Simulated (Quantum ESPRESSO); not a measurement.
# Energy-loss spectra of Li2O at finite momentum

What would EELS show for Li2O at finite q?

Program: Quantum ESPRESSO 7.5. Level of theory: DFT, PBE, plane waves with norm-conserving potentials (PseudoDojo), scalar-relativistic, Liouville-Lanczos linear response at finite momentum transfer. Results are calculated unless marked as measured.

**1. Starting point**

Symmetry: Fm-3m, No. 225, cubic system. The conventional cell has a = 4.610 Å, b = 4.610 Å, c = 4.610 Å, α = 90.00°, β = 90.00°, γ = 90.00°. Nearest to O lie 8 Li at 2.00 Å. Nearest to Li lie 4 O at 2.00 Å. Farther neighbours and most contacts between anions are not listed.

**2. Ground state**

The self-consistent density comes first; it also tells whether there is a gap, which decides the occupations and the need for a Drude term.

This step: DFT, PBE, plane waves with norm-conserving potentials (PseudoDojo), scalar-relativistic, ground state (Quantum ESPRESSO 7.5).

Input file scf.in:

```
&control
  calculation = 'scf'
  prefix = 'x'
  outdir = './tmp'
  pseudo_dir = './'
  verbosity = 'high'
/
&system
  ibrav = 0
  nat = 3
  ntyp = 2
  ecutwfc = 90
  occupations = 'smearing'
  smearing = 'fd'
  degauss = 0.003675
  nbnd = 10
/
&electrons
  conv_thr = 1e-09
  electron_maxstep = 100
/
ATOMIC_SPECIES
  O 1.0 O.upf
  Li 1.0 Li.upf
CELL_PARAMETERS angstrom
  0.000000000000 2.305000000000 2.305000000000
  2.305000000000 0.000000000000 2.305000000000
  2.305000000000 2.305000000000 0.000000000000
ATOMIC_POSITIONS crystal
  O 0.000000000000 0.000000000000 0.000000000000
  Li 0.750000000000 0.750000000000 0.750000000000
  Li 0.250000000000 0.250000000000 0.250000000000
K_POINTS automatic
  8 8 8 0 0 0
```

The run is started by

```console
$ mpirun -n 4 pw.x -nk 4 -in scf.in
```

What it wrote:

```text
for quantum simulation of materials; please cite

     using ibrav=0 with symmetry is DISCOURAGED, use correct ibrav instead

     G-vector sticks info
     --------------------
     sticks:   dense  smooth     PW     G-vecs:    dense   smooth      PW
     Sum         955     955    283                19195    19195    3143

     Using Slab Decomposition

     bravais-lattice index     =            0
     lattice parameter (alat)  =       6.1601  a.u.
[...]
hartree contribution      =      14.99767213 Ry
     xc contribution           =     -15.35552353 Ry
     ewald contribution        =     -37.29920307 Ry

     convergence has been achieved in   9 iterations

     XML data file, charge density, pseudopotentials, collected wavefunctions

                                        0.00s GPU  (     247 calls)

=------------------------------------------------------------------------------=
   JOB DONE.
=------------------------------------------------------------------------------=
[key lines of the parts left out:]
!    total energy              =     -62.13904614 Ry
the Fermi energy is     5.2894 ev
```

It took 3.8 s on 4 MPI ranks of Arm Neoverse V1, shared host; peak memory 0.06 GiB.

This step gave:

- total energy: -62.14 Ry
- gap on the k-mesh: 5.019 eV
- direct gap on the mesh: 5.326 eV

There is a gap, 5.02 eV on this mesh (points off the mesh can give less).

**3. Ground state with the final occupations**

The ground state once more, with the occupations that the first run showed to fit.

scf.in: that of step 2 with these lines changed.

```diff
@@ -12,6 +12,3 @@
   ecutwfc = 90
-  occupations = 'smearing'
-  smearing = 'fd'
-  degauss = 0.003675
-  nbnd = 10
+  occupations = 'fixed'
 /
```

The run is started by

```console
$ mpirun -n 4 pw.x -nk 4 -in scf.in
```

What it wrote:

```text
[banner, memory and clock lines left out]

     using ibrav=0 with symmetry is DISCOURAGED, use correct ibrav instead

     G-vector sticks info

     bravais-lattice index     =            0
     lattice parameter (alat)  =       6.1601  a.u.
     unit-cell volume          =     165.2873 (a.u.)^3
     number of atoms/cell      =            3
     number of atomic types    =            2
     number of electrons       =        12.00
     number of Kohn-Sham states=            6
[...]
!    total energy              =     -62.13904614 Ry
     estimated scf accuracy    <          2.3E-10 Ry

     The total energy is the sum of the following terms:
     one-electron contribution =     -24.48187214 Ry
     hartree contribution      =      14.99751114 Ry
     xc contribution           =     -15.35548207 Ry
     ewald contribution        =     -37.29920307 Ry

     convergence has been achieved in  14 iterations

     XML data file, charge density, pseudopotentials, collected wavefunctions

                                        0.00s GPU  (     365 calls)
```

Elapsed: 4 s, on 4 MPI ranks; peak memory 0.06 GiB.

**4. Loss function, TDDFT**

The inverse dielectric function at finite momentum is what electrons and inelastic X-rays measure.

This step: DFT, PBE, plane waves with norm-conserving potentials (PseudoDojo), scalar-relativistic, Liouville-Lanczos linear response at finite momentum transfer (Quantum ESPRESSO 7.5).

Input file eels.in:

```
&lr_input
  prefix = 'x'
  outdir = './tmp'
  restart = .false.
/
&lr_control
  calculator = 'lanczos'
  itermax = 300
  q1 = 0.15564
  q2 = 0.0
  q3 = 0.0
  approximation = 'TDDFT'
  pseudo_hermitian = .true.
/
```

Input file spectrum.in:

```
&lr_input
  prefix = 'x'
  outdir = './tmp'
  eels = .true.
  itermax0 = 300
  itermax = 20000
  extrapolation = 'osc'
  epsil = 0.02205
  units = 1
  start = 0.0
  end = 40
  increment = 0.08
/
```

The run is started by

```console
$ mpirun -n 4 turbo_eels.x -nk 4 -in eels.in
$ turbo_spectrum.x -in spectrum.in
```

What it wrote:

```text
[banner, memory and clock lines left out]

     IMPORTANT: XC functional enforced from input :
     Exchange-correlation= PBE
                           (   1   4   3   4   0   0   0)
     Any further DFT definition will be discarded

     G-vector sticks info

     I. Timrov, N. Vast, R. Gebauer, and S. Baroni,
     Electron energy loss and inelastic x-ray scattering cross sections
     from time-dependent density-functional perturbation theory
     Phys. Rev. B 88, 064301 (2013); ibid. 91, 139901 (2015).

     I. Timrov, N. Vast, R. Gebauer, and S. Baroni,
     to time-dependent density-functional perturbation theory
     Comp. Phys. Commun. 196, 460 (2015).

     O. Motornyi, N. Vast, I. Timrov, O. Baseggio, S. Baroni, and A. Dal Corso
     Electron energy loss spectroscopy of bulk gold with ultrasoft
     pseudopotentials and the Liouville-Lanczos method
     Phys. Rev. B  102, 035156 (2020).

     Using the TDDFT approximation

     Transferred momentum: q = (   0.15564   0.00000   0.00000  ) in units 2*pi/a

     G-vector sticks info

     bravais-lattice index     =            0
     lattice parameter (alat)  =       6.1601  a.u.
     unit-cell volume          =     165.2873 (a.u.)^3
     number of atoms/cell      =            3
     number of atomic types    =            2
     number of electrons       =        12.00
     number of Kohn-Sham states=            6
     kinetic-energy cutoff     =      90.0000  Ry
     charge density cutoff     =     360.0000  Ry
     Exchange-correlation= PBE
                           (   1   4   3   4   0   0   0)

     celldm(1)=   6.160058  celldm(2)=   0.000000  celldm(3)=   0.000000
     celldm(4)=   0.000000  celldm(5)=   0.000000  celldm(6)=   0.000000

     crystal axes: (cart. coord. in units of alat)
               a(1) = (   0.000000   0.707107   0.707107 )
               a(2) = (   0.707107   0.000000   0.707107 )
               a(3) = (   0.707107   0.707107   0.000000 )

     reciprocal axes: (cart. coord. in units 2 pi/alat)
               b(1) = ( -0.707107  0.707107  0.707107 )
               b(2) = (  0.707107 -0.707107  0.707107 )
               b(3) = (  0.707107  0.707107 -0.707107 )

     ./O.upf
     Pseudo is Norm-conserving + core correction, Zval =  6.0
     Generated using ONCVPSP code by D. R. Hamann
     Using radial grid of  936 points,  5 beta functions with:
                l(1) =   0
                l(2) =   0
                l(3) =   1
                l(4) =   1
                l(5) =   2

     ./Li.upf
     Pseudo is Norm-conserving, Zval =  3.0
     Generated using ONCVPSP code by D. R. Hamann
     Using radial grid of 1944 points,  4 beta functions with:
                l(1) =   0
                l(2) =   0
                l(3) =   1
                l(4) =   1

     atomic species   valence    mass     pseudopotential
     O                 6.00     1.00000     O ( 1.00)
     Li                3.00     1.00000     Li( 1.00)

     48 Sym. Ops., with inversion, found

   Cartesian axes

     site n.     atom                  positions (alat units)
         1        O      tau(   1) = (   0.0000000   0.0000000   0.0000000  )
         2        Li     tau(   2) = (   1.0606602   1.0606602   1.0606602  )
         3        Li     tau(   3) = (   0.3535534   0.3535534   0.3535534  )

     number of k points=   200

     Number of k-points >= 100: set verbosity='high' to print them.

     Dense  grid:    19195 G-vectors     FFT dimensions: (  40,  40,  40)

     The potential is recalculated from file :

     Starting wfcs are    8 atomic wfcs

     Band Structure Calculation
     Davidson diagonalization with overlap

     ethr =  1.00E-11,  avg # of iterations = 10.5

     End of band structure calculation

     Number of k-points >= 100: set verbosity='high' to print the bands.

     highest occupied level (ev):     2.8420

     XML data file, pseudopotentials, collected wavefunctions

     bravais-lattice index     =            0
     lattice parameter (a_0)   =       6.1601  a.u.
     unit-cell volume          =     165.2873 (a.u.)^3
     number of atoms/cell      =            3
     number of atomic types    =            2
     kinetic-energy cut-off    =      90.0000  Ry
     charge density cut-off    =     360.0000  Ry
     Exchange-correlation= PBE
                           (   1   4   3   4   0   0   0)

     celldm(1)=    6.16006  celldm(2)=    0.00000  celldm(3)=    0.00000
     celldm(4)=    0.00000  celldm(5)=    0.00000  celldm(6)=    0.00000

     crystal axes: (cart. coord. in units of a_0)
               a(1) = (  0.0000  0.7071  0.7071 )
               a(2) = (  0.7071  0.0000  0.7071 )
               a(3) = (  0.7071  0.7071  0.0000 )

     reciprocal axes: (cart. coord. in units 2 pi/a_0)
               b(1) = ( -0.7071  0.7071  0.7071 )
               b(2) = (  0.7071 -0.7071  0.7071 )
               b(3) = (  0.7071  0.7071 -0.7071 )

     Atoms inside the unit cell:

   Cartesian axes

     site n.  atom      mass           positions (a_0 units)
        1     O       1.0000   tau( 1) = (    0.00000    0.00000    0.00000  )
        2     Li      1.0000   tau( 2) = (    1.06066    1.06066    1.06066  )
        3     Li      1.0000   tau( 3) = (    0.35355    0.35355    0.35355  )

      8 Sym.Ops. (no q -> -q+G )

                                    s                        frac. trans.

      isym =  1     identity

 cryst.   s( 1) = (     1          0          0      )
                  (     0          1          0      )
                  (     0          0          1      )

 cart.    s( 1) = (  1.0000000 -0.0000000  0.0000000 )
                  ( -0.0000000  1.0000000  0.0000000 )
                  ( -0.0000000  0.0000000  1.0000000 )

 cryst.   s( 2) = (    -1          0          0      )
                  (    -1          0          1      )
                  (    -1          1          0      )

 cart.    s( 2) = (  1.0000000  0.0000000 -0.0000000 )
                  ( -0.0000000 -1.0000000 -0.0000000 )
                  ( -0.0000000 -0.0000000 -1.0000000 )

 cryst.   s( 3) = (     0         -1          1      )
                  (     0          0          1      )
                  (    -1          0          1      )

 cart.    s( 3) = (  1.0000000 -0.0000000 -0.0000000 )
                  ( -0.0000000 -0.0000000  1.0000000 )
                  ( -0.0000000 -1.0000000  0.0000000 )

 cryst.   s( 4) = (     0          1         -1      )
                  (    -1          1          0      )
                  (     0          1          0      )

 cart.    s( 4) = (  1.0000000  0.0000000  0.0000000 )
                  ( -0.0000000  0.0000000 -1.0000000 )
                  ( -0.0000000  1.0000000 -0.0000000 )

 cryst.   s( 5) = (     0         -1          1      )
[...]
cart.    s( 5) = (  1.0000000 -0.0000000 -0.0000000 )
[...]
cryst.   s( 6) = (     0          1         -1      )
[...]
cart.    s( 6) = (  1.0000000  0.0000000  0.0000000 )
[...]
cryst.   s( 7) = (    -1          0          0      )
                  (    -1          1          0      )
                  (    -1          0          1      )

 cart.    s( 7) = (  1.0000000 -0.0000000  0.0000000 )
                  ( -0.0000000 -0.0000000 -1.0000000 )
                  ( -0.0000000 -1.0000000 -0.0000000 )

 cryst.   s( 8) = (     1          0          0      )
                  (     0          0          1      )
                  (     0          1          0      )

 cart.    s( 8) = (  1.0000000  0.0000000 -0.0000000 )
                  ( -0.0000000  0.0000000  1.0000000 )
                  ( -0.0000000  1.0000000  0.0000000 )

     G cutoff =  346.0289  (  19195 G-vectors)     FFT grid: ( 40, 40, 40)
     number of k points=   200
                       cart. coord. in units 2pi/a_0
        k(    1) = (   0.0000000   0.0000000   0.0000000), wk =   0.0039062
        k(    2) = (   0.1556400   0.0000000   0.0000000), wk =   0.0000000
        k(    3) = (   0.0883883   0.0883883  -0.0883883), wk =   0.0156250
        k(    4) = (   0.2440283   0.0883883  -0.0883883), wk =   0.0000000
        k(    5) = (   0.1767767   0.1767767  -0.1767767), wk =   0.0156250
        k(    6) = (   0.3324167   0.1767767  -0.1767767), wk =   0.0000000
        k(    7) = (   0.2651650   0.2651650  -0.2651650), wk =   0.0156250
        k(    8) = (   0.4208050   0.2651650  -0.2651650), wk =   0.0000000
        k(    9) = (  -0.3535534  -0.3535534   0.3535534), wk =   0.0156250
        k(   10) = (  -0.1979134  -0.3535534   0.3535534), wk =   0.0000000
        k(   11) = (   0.1767767   0.0000000   0.0000000), wk =   0.0039062
        k(   12) = (   0.3324167   0.0000000   0.0000000), wk =   0.0000000
        k(   13) = (   0.2651650   0.0883883  -0.0883883), wk =   0.0156250
        k(   14) = (   0.4208050   0.0883883  -0.0883883), wk =   0.0000000
        k(   15) = (   0.3535534   0.1767767  -0.1767767), wk =   0.0156250
        k(   16) = (   0.5091934   0.1767767  -0.1767767), wk =   0.0000000
[...]
k(  193) = (  -0.0000000  -0.1767767  -0.7071068), wk =   0.0156250
        k(  194) = (   0.1556400  -0.1767767  -0.7071068), wk =   0.0000000
        k(  195) = (   0.1767767  -0.0000000  -0.7071068), wk =   0.0078125
        k(  196) = (   0.3324167  -0.0000000  -0.7071068), wk =   0.0000000
        k(  197) = (  -0.1767767  -0.0000000   0.7071068), wk =   0.0078125
        k(  198) = (  -0.0211367  -0.0000000   0.7071068), wk =   0.0000000
        k(  199) = (   0.3535534  -0.0000000  -0.7071068), wk =   0.0078125
        k(  200) = (   0.5091934  -0.0000000  -0.7071068), wk =   0.0000000

     ./O.upf
     Pseudo is Norm-conserving + core correction, Zval =  6.0
     Generated using ONCVPSP code by D. R. Hamann
     Using radial grid of  936 points,  5 beta functions with:
                l(1) =   0
                l(2) =   0
                l(3) =   1
                l(4) =   1
                l(5) =   2

     ./Li.upf
     Pseudo is Norm-conserving, Zval =  3.0
     Generated using ONCVPSP code by D. R. Hamann
     Using radial grid of 1944 points,  4 beta functions with:
                l(1) =   0
                l(2) =   0
                l(3) =   1
                l(4) =   1

     LANCZOS LINEAR-RESPONSE SPECTRUM CALCULATION

     Using the pseudo-Hermitian Lanczos algorithm

     Number of Lanczos iterations =    300

     Lanczos iteration:      1
     alpha(00000001)=  0.000000
     beta (00000001)=  0.398223
     gamma(00000001)=  0.398223
     z1=       1  0.000000000000000E+00  0.000000000000000E+00

     Lanczos iteration:      2
     alpha(00000002)=  0.000000
     beta (00000002)=  9.012262
     gamma(00000002)=  9.012262
     z1=       1  0.441868112429440E-01  0.795193967190071E-18

     Lanczos iteration:      3
     alpha(00000003)=  0.000000
     beta (00000003)= 26.255007
     gamma(00000003)= 26.255007
     z1=       1  0.000000000000000E+00  0.000000000000000E+00

     Lanczos iteration:      4
     alpha(00000004)=  0.000000
     beta (00000004)= 40.629478
     gamma(00000004)= 40.629478
     z1=       1 -0.285537768449009E-01  0.529255755713592E-15

     Lanczos iteration:      5
     alpha(00000005)=  0.000000
     beta (00000005)= 45.956172
     gamma(00000005)= 45.956172
     z1=       1  0.000000000000000E+00  0.000000000000000E+00

     Lanczos iteration:      6
     alpha(00000006)=  0.000000
     beta (00000006)= 50.268427
     gamma(00000006)= 50.268427
     z1=       1  0.261043033342751E-01 -0.928359566945497E-15

     Lanczos iteration:      7
     alpha(00000007)=  0.000000
     beta (00000007)= 45.896887
     gamma(00000007)= 45.896887
     z1=       1  0.000000000000000E+00  0.000000000000000E+00

     Lanczos iteration:      8
     alpha(00000008)=  0.000000
     beta (00000008)= 46.957686
     gamma(00000008)= 46.957686
     z1=       1 -0.255145933910206E-01  0.149418197182458E-14

     Lanczos iteration:      9
     alpha(00000009)=  0.000000
     beta (00000009)= 46.594905
     gamma(00000009)= 46.594905
     z1=       1  0.000000000000000E+00  0.000000000000000E+00

     Lanczos iteration:     10
     alpha(00000010)=  0.000000
     beta (00000010)= 46.758526
     gamma(00000010)= 46.758526
     z1=       1  0.254253111354941E-01 -0.215551177719404E-14

[... 280 further cycles ...]
     Lanczos iteration:    291
     alpha(00000291)=  0.000000
     beta (00000291)= 45.983997
     gamma(00000291)= 45.983997
     z1=       1  0.000000000000000E+00  0.000000000000000E+00

     Lanczos iteration:    292
     alpha(00000292)=  0.000000
     beta (00000292)= 46.563727
     gamma(00000292)= 46.563727
     z1=       1 -0.434223183559875E-02 -0.106612010662859E-13

     Lanczos iteration:    293
     alpha(00000293)=  0.000000
     beta (00000293)= 46.039445
     gamma(00000293)= 46.039445
     z1=       1  0.000000000000000E+00  0.000000000000000E+00

     Lanczos iteration:    294
     alpha(00000294)=  0.000000
     beta (00000294)= 46.498302
     gamma(00000294)= 46.498302
     z1=       1  0.429938169638685E-02  0.100405322567979E-13

     Lanczos iteration:    295
     alpha(00000295)=  0.000000
     beta (00000295)= 45.971357
     gamma(00000295)= 45.971357
     z1=       1  0.000000000000000E+00  0.000000000000000E+00

     Lanczos iteration:    296
     alpha(00000296)=  0.000000
     beta (00000296)= 46.583401
     gamma(00000296)= 46.583401
     z1=       1 -0.424289356385368E-02 -0.935865100811683E-14

     Lanczos iteration:    297
     alpha(00000297)=  0.000000
     beta (00000297)= 46.023514
     gamma(00000297)= 46.023514
     z1=       1  0.000000000000000E+00  0.000000000000000E+00

     Lanczos iteration:    298
     alpha(00000298)=  0.000000
     beta (00000298)= 46.471133
     gamma(00000298)= 46.471133
     z1=       1  0.420202523435792E-02  0.868486443102684E-14

     Lanczos iteration:    299
     alpha(00000299)=  0.000000
     beta (00000299)= 46.059682
     gamma(00000299)= 46.059682
     z1=       1  0.000000000000000E+00  0.000000000000000E+00

     Lanczos iteration:    300
     alpha(00000300)=  0.000000
     beta (00000300)= 46.423250
     gamma(00000300)= 46.423250
     z1=       1 -0.416911671177158E-02 -0.800313966156592E-14
     End of Lanczos iterations

     Finished linear response calculation...

                                        0.00s GPU  (     150 calls)
                                        0.00s GPU  (    3750 calls)

     US routines

     EELS routines
                                        0.00s GPU  (     150 calls)
```

Wall time 1.8 min (4 MPI ranks); peak memory 0.12 GiB; 7.3 min of CPU time.

This step gave:

```
f-sum rule violated by                                    : 64.52 %
centre of weight of the strongest loss peak in the window : 17.99 eV
```

(Part 1 of 2 ends here.)

[Machine, clock, banner and «Message from routine» lines are left out of the logs.]

[Logs are printed without paths, hosts, clocks, repeated set-up lines and the standing remarks that a program may print on its own settings, such as how far it seeks lower states.]

[Hosts, paths, dates, database ids (printed as entryN), source tags and the programs' standing remarks are cut or masked in the printed files.]
